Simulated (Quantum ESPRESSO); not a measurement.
# FeAs (Westerveldite): parallel and opposed starts

Wanted: the moments of FeAs (Westerveldite) and the energy of each order that was tried.

Method: PBEsol; plane waves with GBRV 1.5 PBEsol potentials, no spin-orbit coupling, in Quantum ESPRESSO 7.5.

**Measured values to reproduce.**

“Non-collinear spin-density wave antiferromagnetism in FeAs” (2010, arxiv:1012.5311) reports for FeAs, MnP-type (B31) orthorhombic, by neutron powder diffraction (powder, 4 K): moment (Fe moment, simple spiral model) 0.5 ± 0.05 μB [model-dependent: simple spiral fit, indistinguishable from collinear SDW in powder data …].

The database entry behind the starting cell differs from later determinations by our own check (old inner coordinates), so it need not match the best structure at ambient conditions.

### 1. The starting structure

Symmetry: Pnma, No. 62, orthorhombic system. The conventional cell has a = 5.439 Å, b = 3.373 Å, c = 6.028 Å, α = 90.00°, β = 90.00°, γ = 90.00°. Nearest to Fe lie 6 As at 2.34 to 2.57 Å. Nearest to As lie 6 Fe at 2.34 to 2.57 Å. Farther neighbours are not listed.

As a file:

```cif
data_structure
_symmetry_space_group_name_H-M 'Pnma'
_symmetry_Int_Tables_number 62
_cell_length_a 5.4390
_cell_length_b 3.3730
_cell_length_c 6.0280
_cell_angle_alpha 90.000
_cell_angle_beta 90.000
_cell_angle_gamma 90.000
_cell_volume 110.59
loop_
_atom_site_label
_atom_site_type_symbol
_atom_site_symmetry_multiplicity
_atom_site_Wyckoff_symbol
_atom_site_fract_x
_atom_site_fract_y
_atom_site_fract_z
_atom_site_occupancy
Fe1 Fe 4 c 0.99000 0.75000 0.19000 1
As1 As 4 c 0.80000 0.75000 0.58000 1
```

The cell comes from the Crystallography Open Database.

### 2. Run 1 (ferro ++++)

The signs are those of the starting moments on the seeded atoms, the atoms that are given a moment.

Contents of pw.in:

```
&CONTROL
  calculation = 'scf'
  prefix = 'pwscf'
  outdir = './tmp'
  pseudo_dir = './pseudo'
  disk_io = 'nowf'
/
&SYSTEM
  ibrav = 0
  nat = 8
  ntyp = 2
  ecutwfc = 40
  ecutrho = 280
  nbnd = 60
  occupations = 'smearing'
  smearing = 'fd'
  degauss = 0.00734986
  nspin = 2
  starting_magnetization(1) = 0.175
  starting_magnetization(2) = 0
/
&ELECTRONS
  conv_thr = 1.6d-08
  electron_maxstep = 150
  mixing_beta = 0.3
/
ATOMIC_SPECIES
Fe     55.8450 fe_pbesol_v1.5.uspp.F.UPF
As     74.9216 as_pbesol_v1.uspp.F.UPF
CELL_PARAMETERS angstrom
   5.4390000000    0.0000000000    0.0000000000
   0.0000000000    3.3730000000    0.0000000000
   0.0000000000    0.0000000000    6.0280000000
ATOMIC_POSITIONS crystal
Fe      0.9900000000    0.7500000000    0.1900000000
Fe      0.0100000000    0.2500000000    0.8100000000
Fe      0.5100000000    0.2500000000    0.6900000000
Fe      0.4900000000    0.7500000000    0.3100000000
As      0.8000000000    0.7500000000    0.5800000000
As      0.2000000000    0.2500000000    0.4200000000
As      0.7000000000    0.2500000000    0.0800000000
As      0.3000000000    0.7500000000    0.9200000000
K_POINTS automatic
6 8 4 0 0 0
```

On the command line:

```bash
> OMP_NUM_THREADS=1 mpirun -n 4 pw.x -nk 4 -in pw.in > pw.out
```

Output:

```text
Program PWSCF v.7.5 starts

     Message from routine setup:
     using ibrav=0 with symmetry is DISCOURAGED, use correct ibrav instead

     K-points division:     npool     =       4
     Subspace diagonalization in iterative solution of the eigenvalue problem:

     G-vector sticks info
     --------------------
     sticks:   dense  smooth     PW     G-vecs:    dense   smooth      PW
     Sum        1455     833    257                59063    25489    4229

     Using Slab Decomposition

     bravais-lattice index     =            0
     lattice parameter (alat)  =      10.2782  a.u.
     unit-cell volume          =     746.2859 (a.u.)^3
     number of atoms/cell      =            8
     number of atomic types    =            2
     number of electrons       =        84.00
     number of Kohn-Sham states=           60
     kinetic-energy cutoff     =      40.0000  Ry
     charge density cutoff     =     280.0000  Ry
     scf convergence threshold =      1.6E-08
     mixing beta               =       0.3000
     number of iterations used =            8  plain     mixing
     Exchange-correlation= SLA  PW   PSX  PSC
                           (   1   4  10   8   0   0   0)

     celldm(1)=  10.278220  celldm(2)=   0.000000  celldm(3)=   0.000000
     celldm(4)=   0.000000  celldm(5)=   0.000000  celldm(6)=   0.000000

     crystal axes: (cart. coord. in units of alat)
               a(1) = (   1.000000   0.000000   0.000000 )
               a(2) = (   0.000000   0.620151   0.000000 )
               a(3) = (   0.000000   0.000000   1.108292 )

     reciprocal axes: (cart. coord. in units 2 pi/alat)
               b(1) = (  1.000000  0.000000  0.000000 )
               b(2) = (  0.000000  1.612511  0.000000 )
               b(3) = (  0.000000  0.000000  0.902289 )

     PseudoPot. # 1 for Fe read from file:
     fe_pbesol_v1.5.uspp.F.UPF
     Pseudo is Ultrasoft + core correction, Zval = 16.0
     Generated by new atomic code, or converted to UPF format
     Using radial grid of  861 points,  6 beta functions with:
                l(1) =   0
                l(2) =   0
                l(3) =   1
                l(4) =   1
                l(5) =   2
                l(6) =   2
     Q(r) pseudized with  8 coefficients,  rinner =    1.000   1.000   1.000
                                                       1.000   1.000

     PseudoPot. # 2 for As read from file:
     as_pbesol_v1.uspp.F.UPF
     Pseudo is Ultrasoft + core correction, Zval =  5.0
     Generated by new atomic code, or converted to UPF format
     Using radial grid of  875 points,  6 beta functions with:
                l(1) =   0
                l(2) =   0
                l(3) =   1
                l(4) =   1
                l(5) =   2
                l(6) =   2
     Q(r) pseudized with  8 coefficients,  rinner =    1.300   1.300   1.300
                                                       1.300   1.300

     atomic species   valence    mass     pseudopotential
     Fe               16.00    55.84500     Fe( 1.00)
     As                5.00    74.92160     As( 1.00)

     Starting magnetic structure
     atomic species   magnetization
     Fe              0.175
     As              0.000

      8 Sym. Ops., with inversion, found ( 6 have fractional translation)

   Cartesian axes

     site n.     atom                  positions (alat units)
         1        Fe     tau(   1) = (   0.9900000   0.4651131   0.2105755  )
         2        Fe     tau(   2) = (   0.0100000   0.1550377   0.8977165  )
         3        Fe     tau(   3) = (   0.5100000   0.1550377   0.7647215  )
         4        Fe     tau(   4) = (   0.4900000   0.4651131   0.3435705  )
         5        As     tau(   5) = (   0.8000000   0.4651131   0.6428093  )
         6        As     tau(   6) = (   0.2000000   0.1550377   0.4654826  )
         7        As     tau(   7) = (   0.7000000   0.1550377   0.0886634  )
         8        As     tau(   8) = (   0.3000000   0.4651131   1.0196286  )

     number of k points=    60  Fermi-Dirac smearing, width (Ry)=  0.0073
                       cart. coord. in units 2pi/alat
        k(    1) = (   0.0000000   0.0000000   0.0000000), wk =   0.0052083
        k(    2) = (   0.0000000   0.0000000   0.2255723), wk =   0.0104167
        k(    3) = (   0.0000000   0.0000000  -0.4511447), wk =   0.0052083
        k(    4) = (   0.0000000   0.2015639   0.0000000), wk =   0.0104167
        k(    5) = (   0.0000000   0.2015639   0.2255723), wk =   0.0208333
        [... 55 further k-points ...]

     Dense  grid:    59063 G-vectors     FFT dimensions: (  60,  36,  64)

     Smooth grid:    25489 G-vectors     FFT dimensions: (  48,  30,  48)

     Check: negative core charge=   -0.000020
     Generating pointlists ...
     new r_m :   0.1777 (alat units)  1.8268 (a.u.) for type    1
     new r_m :   0.1777 (alat units)  1.8268 (a.u.) for type    2

     Initial potential from superposition of free atoms

     starting charge      79.9991, renormalised to      84.0000
     Starting wfcs are   68 randomized atomic wfcs

     Self-consistent Calculation

     iteration #  1     ecut=    40.00 Ry     beta= 0.30
     Davidson diagonalization with overlap
     ethr =  1.00E-02,  avg # of iterations =  4.6

     total energy              =   -1159.11801038 Ry
     estimated scf accuracy    <       5.72870320 Ry

     total magnetization       =     8.21 Bohr mag/cell
     absolute magnetization    =     9.00 Bohr mag/cell

     iteration #  2     ecut=    40.00 Ry     beta= 0.30
     Davidson diagonalization with overlap
     ethr =  6.82E-03,  avg # of iterations =  2.1

     total energy              =   -1159.99083883 Ry
     estimated scf accuracy    <       7.34247515 Ry

     total magnetization       =     3.97 Bohr mag/cell
     absolute magnetization    =     5.44 Bohr mag/cell

     iteration #  3     ecut=    40.00 Ry     beta= 0.30
     Davidson diagonalization with overlap
     ethr =  6.82E-03,  avg # of iterations =  1.0

     total energy              =   -1160.78995891 Ry
     estimated scf accuracy    <       0.15204312 Ry

     total magnetization       =     6.82 Bohr mag/cell
     absolute magnetization    =     8.06 Bohr mag/cell

     [... further iterations left out ...]

     iteration # 17     ecut=    40.00 Ry     beta= 0.30
     Davidson diagonalization with overlap
     ethr =  9.97E-10,  avg # of iterations =  3.2

     total energy              =   -1160.85168701 Ry
     estimated scf accuracy    <       0.00000011 Ry

     total magnetization       =     2.95 Bohr mag/cell
     absolute magnetization    =     3.67 Bohr mag/cell

     iteration # 18     ecut=    40.00 Ry     beta= 0.30
     Davidson diagonalization with overlap
     ethr =  1.28E-10,  avg # of iterations =  5.3

     total energy              =   -1160.85168753 Ry
     estimated scf accuracy    <       0.00000011 Ry

     total magnetization       =     2.96 Bohr mag/cell
     absolute magnetization    =     3.68 Bohr mag/cell

     iteration # 19     ecut=    40.00 Ry     beta= 0.30
     Davidson diagonalization with overlap
     ethr =  1.26E-10,  avg # of iterations =  2.5

     total energy              =   -1160.85168789 Ry
     estimated scf accuracy    <       0.00000002 Ry

     total magnetization       =     2.96 Bohr mag/cell
     absolute magnetization    =     3.67 Bohr mag/cell

     iteration # 20     ecut=    40.00 Ry     beta= 0.30
     Davidson diagonalization with overlap
     ethr =  1.95E-11,  avg # of iterations =  2.4

     Magnetic moment per site  (integrated on atomic sphere of radius R)
     atom   1 (R=0.178)  charge= 14.2012  magn=  0.8026
     atom   2 (R=0.178)  charge= 14.2012  magn=  0.8026
     atom   3 (R=0.178)  charge= 14.2012  magn=  0.8026
     atom   4 (R=0.178)  charge= 14.2012  magn=  0.8026
     atom   5 (R=0.178)  charge=  2.4362  magn= -0.0409
     atom   6 (R=0.178)  charge=  2.4362  magn= -0.0409
     atom   7 (R=0.178)  charge=  2.4362  magn= -0.0409
     atom   8 (R=0.178)  charge=  2.4362  magn= -0.0409

     End of self-consistent calculation

     Number of k-points >= 100: set verbosity='high' to print the bands.

     the Fermi energy is    13.7789 ev

!    total energy              =   -1160.85168795 Ry
     estimated scf accuracy    <          1.7E-09 Ry
     smearing contrib. (-TS)   =      -0.02073497 Ry
     internal energy E=F+TS    =   -1160.83095298 Ry

     The total energy is F=E-TS. E is the sum of the following terms:
     one-electron contribution =    -658.01544209 Ry
     hartree contribution      =     371.95903682 Ry
     xc contribution           =    -241.19689017 Ry
     ewald contribution        =    -633.57765754 Ry

     total magnetization       =     2.96 Bohr mag/cell
     absolute magnetization    =     3.68 Bohr mag/cell

     convergence has been achieved in  20 iterations

=------------------------------------------------------------------------------=
   JOB DONE.
=------------------------------------------------------------------------------=
```

It took 3.3 min on 4 MPI ranks of Arm Neoverse V2, shared host; peak memory 0.77 GiB; 13 min of CPU time.

Spin moment in the atom's sphere by atom:

```
atom  spin moment in the atom's sphere (μB)
 Fe1                                  0.803
 Fe2                                  0.803
 Fe3                                  0.803
 Fe4                                  0.803
 As5                                 -0.041
 As6                                 -0.041
 As7                                 -0.041
 As8                                 -0.041
```

Read from the output:

```
smearing term TS       : 0.2821 eV
magnetization          : 2.957 μB
absolute magnetization : 3.678 μB
final state            : ferromagnetic
```

[end of part 1 of 2]

[Logs and program files are shortened in this print: banners, set-up blocks, solver, clock and traceback lines can be left out without a mark of their own.]

[Logs are printed without paths, hosts, clocks, repeated set-up lines and the standing remarks that a program may print on its own settings, such as how far it seeks lower states.]

[Hosts, paths, dates, database ids (printed as entryN), source tags and the programs' standing remarks are cut or masked in the printed files.]

[Where a cell is said to come from a database of computed structures, the database is the Materials Project.]
